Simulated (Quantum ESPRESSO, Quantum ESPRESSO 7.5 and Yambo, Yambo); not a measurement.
## AgBr (Bromargyrite): one start, several treatments of the self-energy

Wanted: the gap of AgBr (Bromargyrite) under several approximations, with cost.

Calculated with Quantum ESPRESSO 7.5 and Yambo 5.3.0; PBE and many-body steps on it, plane waves.

**1. Set-up**

Symmetry: Fm-3m, No. 225, cubic system. Conventional cell: a = 5.775 Å, b = 5.775 Å, c = 5.775 Å, α = 90.00°, β = 90.00°, γ = 90.00°. Nearest to Ag lie 6 Br at 2.89 Å. Nearest to Br lie 6 Ag at 2.89 Å. Farther neighbours and most contacts between anions are not listed.

The cell and positions come from the Crystallography Open Database and are kept as given unless a step says otherwise.

**2. Empty states on the mesh, 4×4×4 mesh, 585 bands**

This step: Quantum ESPRESSO 7.5; DFT, PBE, plane waves, norm-conserving pseudopotentials.

The sums over transitions need many empty states on a uniform mesh; this step solves for them.

pw.in reads:

```
&control
  calculation = 'nscf'
  prefix = 'x'
  outdir = 'o'
  pseudo_dir = 'pseudo'
/
&system
  ibrav = 0
  nat = 2
  ntyp = 2
  ecutwfc = 76.0
  nbnd = 585
  force_symmorphic = .true.
/
&electrons
  conv_thr = 1e-9
  electron_maxstep = 80
  diago_full_acc = .true.
  diago_thr_init = 5e-6
/
ATOMIC_SPECIES
  Ag 107.87 Ag.upf
  Br 79.904 Br.upf
CELL_PARAMETERS angstrom
  0.0000000000 2.8872500000 2.8872500000
  2.8872500000 -0.0000000000 2.8872500000
  2.8872500000 2.8872500000 0.0000000000
ATOMIC_POSITIONS crystal
  Ag 0.0000000000 0.0000000000 0.0000000000
  Br 0.5000000000 0.5000000000 0.5000000000
K_POINTS automatic
  4 4 4 0 0 0
```

Command:

```console
$ OMP_NUM_THREADS=1 mpirun -n 4 pw.x -nk 4 -in pw.in > pw.out
```

The program printed:

```text
Program PWSCF v.7.5 starts

     This program is part of the open-source Quantum ESPRESSO suite
     for quantum simulation of materials; please cite
         "P. Giannozzi et al., J. Phys.:Condens. Matter 21 395502 (2009);
         "P. Giannozzi et al., J. Phys.:Condens. Matter 29 465901 (2017);
         "P. Giannozzi et al., J. Chem. Phys. 152 154105 (2020);
     in publications or presentations arising from this work. More details at

     Atomic positions and unit cell read from directory:
     o/x.save/

     Message from routine setup:
[...]
299.3454

          k =-0.3536-0.3536 0.3536 (  3648 PWs)   bands (ev):

[...]
66.0470  66.8333  67.2346  67.8987  68.3265  68.3265  70.0729  70.0729
     [... 62 further rows ...]
   296.5369 296.5369 296.6180 297.0219 297.0219 297.5971 297.9677 297.9677
   297.9772

          k = 0.3536 0.0000 0.0000 (  3615 PWs)   bands (ev):

     [... further k-points ...]

     highest occupied, lowest unoccupied level (ev):     9.3930   10.0695

     XML data file, pseudopotentials, collected wavefunctions

=------------------------------------------------------------------------------=
   JOB DONE.
=------------------------------------------------------------------------------=
```

Elapsed: 76 s, on 4 MPI ranks of Intel Xeon 6975P-C (Granite Rapids), shared host; peak memory 1.1 GiB; 4.4 min of CPU time.

Numbers from this step:

| Quantity | Value |
| --- | --- |
| gap | 0.6765 eV |
| k of the valence top | 0, 0, -0.5 |
| k of the conduction bottom | 0, 0, 0 |
| least direct gap | 2.544 eV |
| k points computed | 8 |
| lowest point of the top converged band, above the valence top | 288.5842 eV |

On this mesh the gap is 0.676 eV.

The density comes from a self-consistent run that is not shown.

**3. Conversion and set-up**

This step: Yambo 5.3.0; conversion and set-up on PBE, plane waves, norm-conserving pseudopotentials.

The states are converted to the many-body program's format and the q mesh is built.

Command:

```console
$ (cd o/x.save; p2y > p2y.log; mv SAVE ../..); yambo > setup.log
```

The program printed:

```text
 Yambo, version 5.3.0

 [02] CORE Variables Setup
 =========================

  [02.01] Unit cells
  ==================

  Cell kind             :  FCC
  Atoms in the cell     :  Ag  Br
  number of Ag atoms    :  1
  number of Br atoms    :  1

  List of atomic masses
  Mass of Ag    :  107.8700
  Mass of Br    :  79.90400

  List of atomic coordinates    : [cc]
  Ag1       :  0.000000  0.000000  0.000000  order 1
  Br1       :  5.456112  5.456112  5.456112  order 2

  Alat factors          :  5.456112  5.456112  5.456112 [a.u.]
  Direct lattice volume :  324.8477 [a.u.]
[...]
==========================================

 IBZ Q-points                                      :   8
 BZ  Q-points                                      :   64

 K/Q-points units:
 rlu = crystal or reduced units; cc = cartesian coordinates; iku = interal k-units

 Q [1]          [rlu]:  0.000000  0.000000  0.000000
 Q [2]          [rlu]:  0.87369E-17  0.87369E-17  0.25000
 Q [3]          [rlu]: -0.17474E-16 -0.17474E-16 -0.50000
[...]
Q [7]          [rlu]:  0.55646E-16 -0.50000     -0.50000
 Q [8]          [rlu]:  0.250000 -0.500000 -0.250000

  [03.01] X indexes
  =================

   [03.01.01] Sigma indexes
   ========================

 [06] Game Over & Game summary
```

**4. G0W0, Godby-Needs plasmon pole**

G0W0 replaces the xc potential by the self-energy, built once from these orbitals. Only a window of levels is corrected, while the sums run over the empty bands that the input names.

This step: G0W0 on PBE, plane waves, norm-conserving pseudopotentials.

gw2.in reads:

```
HF_and_locXC
gw0
dyson
ppa
em1d
rim_cut
RandQpts= 1000000
RandGvec= 1 RL
EXXRLvcs= 76 Ry
VXCRLvcs= 304 Ry
Chimod= "HARTREE"
% BndsRnXp
 1 | 249 |
%
NGsBlkXp= 17 Ry
% LongDrXp
 1 | 1 | 1 |
%
% GbndRnge
 1 | 249 |
%
DysSolver= "n"
ExtendOut
PPAPntXp= 27.21138 eV
% QPkrange
 3 | 3 | 17 | 20 |
 1 | 1 | 17 | 20 |
%
```

Command:

```console
$ OMP_NUM_THREADS=1 mpirun -n 4 yambo -F gw2.in -J gw2 -C gw2 > gw2.log
```

The program printed:

```text
 Yambo, version 5.3.0

 [02] CORE Variables Setup
 =========================

  [... cell, symmetries and grids as in the set-up ...]

  [02.05] Energies & Occupations
  ==============================

  [X] === General ===
  [X] Electronic Temperature                        :  0.000000  0.000000 [eV K]
  [X] Bosonic    Temperature                        :  0.000000  0.000000 [eV K]
  [X] Finite Temperature mode                       : no
  [X] El. density                                   :  0.74786E+24 [cm-3]
  [X] Fermi Level                                   :  9.392987 [eV]

  [X] === Gaps and Widths ===
  [X] Conduction Band Min                           :  0.676466 [eV]
  [X] Valence Band Max                              :  0.000000 [eV]
  [X] Filled Bands                                  :  18
  [X] Empty Bands                                   :    19   585
  [X] Direct Gap                                    :  2.544364 [eV]
  [X] Direct Gap localized at k                     :  1
  [X] Indirect Gap                                  :  0.676466 [eV]
  [X] Indirect Gap between kpts                     :  3  1
  [X] Last valence band width                       :  2.238986 [eV]
  [X] 1st conduction band width                     :  4.251732 [eV]

 [03] Transferred momenta grid and indexing
 ==========================================

 IBZ Q-points                                      :   8
 BZ  Q-points                                      :   64

 K/Q-points units:
 rlu = crystal or reduced units; cc = cartesian coordinates; iku = interal k-units

 Q [1]          [rlu]:  0.000000  0.000000  0.000000
 Q [2]          [rlu]:  0.87369E-17  0.87369E-17  0.25000
 Q [3]          [rlu]: -0.17474E-16 -0.17474E-16 -0.50000
 Q [4]          [rlu]: -0.27823E-16  0.25000      0.25000
 Q [5]          [rlu]: -0.58773E-17  0.25000      0.50000
 Q [6]          [rlu]: -0.17474E-16  0.25000     -0.25000
 Q [7]          [rlu]:  0.55646E-16 -0.50000     -0.50000
 Q [8]          [rlu]:  0.250000 -0.500000 -0.250000

 [04] Coloumb potential Random Integration (RIM)
 ===============================================

  [04.01] RIM initialization
  ==========================

  * Diagonal components only detected *

  8 x (sBL volume)        :  0.095449 [a.u.]
  sBZ random points       :  1000000
  Points outside the sBZ  :   7987327
  RL volume               :  0.763589 [a.u.]
  Integrated volume       :  0.764801 [a.u.]

  [04.02] RIM integrals
  =====================

  Gamma point sphere radius             :  0.082897 [a.u.]
  Points outside the sphere             :   799513
  [Int_sBZ(q=0) 1/q^2]*(Vol_sBZ)^(-1/3) =:  7.764325
                                 should be <:  7.795600

  Summary of Coulomb integrals for non-metallic bands |Q|[au] RIM/Bare

  Q [1] 0.100000E-4 0.995988 * Q [2] 0.249326 1.066027
  Q [4] 0.287897 1.065367 * Q [6] 0.407147 1.027704
  Q [5] 0.477423 1.020621 * Q [3] 0.498652 1.018189
  Q [7] 0.575793 1.014680 * Q [8] 0.643756 1.011664

 [05] Dipoles
 ============

  [05.01] Setup: observables and procedures
  =========================================

 [06] Dynamic Dielectric Matrix (PPA)
 ====================================

 [WR./gw2//ndb.pp]---------------------------------------------------------------
  Brillouin Zone Q/K grids (IBZ/BZ)                :    8   64    8   64
  RL vectors                                       :   4477 [WF]
  Coulomb cutoff potential                         : none
  Electronic Temperature                           :  0.000000 [K]
  Bosonic    Temperature                           :  0.000000 [K]
  PPA    diel. fun.  energies                      : Perdew, Burke & Ernzerhof(X)+Perdew, Burke & Ernzerhof(C)
  wavefunctions                                    : Perdew, Burke & Ernzerhof(X)+Perdew, Burke & Ernzerhof(C)
  Global Gauge                                     : length
  X matrix size                                    :   411
  X band range                                     :    1  249
  X e/h energy range                               : -1.000000 -1.000000 [eV]
  X Time ordering                                  : R
  X Hxc Kernel                                     : HARTREE
  X Drude frequency                                :  0.000000  0.000000
  X poles                                          :  100.0000 [o/o]
  RL vectors in the sum                            :   4477
  [r,Vnl] included                                 : yes
  Field direction                                  :  0.577350E-5  0.577350E-5  0.577350E-5
  BZ energy Double Grid                            : no
  BZ energy DbGd points                            : 0
  BZ Q point size factor                           : -1.000000
  X Optical Averaged directions                    : none

 [07] Local Exchange-Correlation + Non-Local Fock
 ================================================

 [VXC] Plane waves :  29123
 [EXS] Plane waves :   3719

 QP @ state[ 1 ] K range:  1  1
 QP @ state[ 1 ] b range:  17  20
 QP @ state[ 2 ] K range:  3  3
 QP @ state[ 2 ] b range:  17  20

 [xc] Functional : Perdew, Burke & Ernzerhof(X)+Perdew, Burke & Ernzerhof(C)
 [xc] LIBXC used to calculate xc functional
  PP Number of Atomic Species                      :  2
  NLCC RL compoments                               :  29123
  PP Number of Atomic Species                      :  2
  NLCC RL compoments                               :  29123

 [xc] E_xc :  -26.50061 [Ha]
      E_xc :  -53.00121 [Ry]

  Local XC kind (lXC) : Perdew, Burke & Ernzerhof(X)+Perdew, Burke & Ernzerhof(C)
  Non-Local XC kind (nlXC) : Hartree-Fock

  Corrections @ K [1] :  [eV]
 <17|nlXC|17> = -19.81457 -0.33566E-17 <17|lXC|17> = -14.89958  0.000000
 <18|nlXC|18> = -19.81461  0.28043E-18 <18|lXC|18> = -14.89958  0.000000
 <19|nlXC|19> = -7.855291  0.17582E-17 <19|lXC|19> = -11.58100  0.000000
 <20|nlXC|20> = -6.470592  0.19237E-17 <20|lXC|20> = -11.58770  0.000000

  Corrections @ K [3] :  [eV]
 <17|nlXC|17> = -26.08885 -0.96392E-17 <17|lXC|17> = -20.90963  0.37763E-15
 <18|nlXC|18> = -26.08887 -0.30880E-17 <18|lXC|18> = -20.90963  0.000000
 <19|nlXC|19> = -5.381687 -0.87890E-18 <19|lXC|19> = -9.309768  0.18882E-15
 <20|nlXC|20> = -9.470414 -0.14922E-17 <20|lXC|20> = -14.51292  0.000000

 [08] Dyson equation: Newton solver
 ==================================

  [08.01] G0W0 (W PPA)
  ====================

  [  GW  ] Bands range     :    1  249
  [GW/PPA] G damping       :  0.100000 [eV]

  QP @ state[ 1 ] K range:  1  1
  QP @ state[ 1 ] b range:  17  20
  QP @ state[ 2 ] K range:  3  3
  QP @ state[ 2 ] b range:  17  20

   Sc/G bands                                       :    1  249
   Sc/G damping                                     :  0.100000 ev
   Sc bands terminator                              : no
   Sx RL components                                 :   3719

   QP @ state[ 1 ] K range                          :  1  1
   QP @ state[ 1 ] b range                          :  17  20
   QP @ state[ 2 ] K range                          :  3  3
   QP @ state[ 2 ] b range                          :  17  20
   GF energies kind                                 : Perdew, Burke & Ernzerhof(X)+Perdew, Burke & Ernzerhof(C)
   GF WF`s kind                                     : Perdew, Burke & Ernzerhof(X)+Perdew, Burke & Ernzerhof(C)
   Xs energies kind                                 : Perdew, Burke & Ernzerhof(X)+Perdew, Burke & Ernzerhof(C)
   Xs WF`s kind                                     : Perdew, Burke & Ernzerhof(X)+Perdew, Burke & Ernzerhof(C)

 [11] Game Over & Game summary
```

This step gave:

- G0W0 gap on the points computed: 2.105 eV
- starting gap on the mesh: 0.6765 eV
- k of the valence top: 0, 0, -0.5
- k of the conduction bottom: 0, 0, 0
- least direct G0W0 gap on the computed points: 4.469 eV
- Z at the valence top: 0.8009
- Z at the conduction bottom: 0.8276

The gap on the mesh goes from 0.68 eV to 2.10 eV, a correction of +1.43 eV.

[end of part 1 of 2]

[Paths, hosts, dates, memory and timing lines, banners, echoed tables and standing remarks are left out of the program output.]

[Logs are printed without paths, hosts, clocks, repeated set-up lines and the standing remarks that a program may print on its own settings, such as how far it seeks lower states.]

[Runs of the session that timed out or met a known fault of the program may be left out.]

[Hosts, paths, dates, database ids (printed as entryN), source tags and the programs' standing remarks are cut or masked in the printed files.]
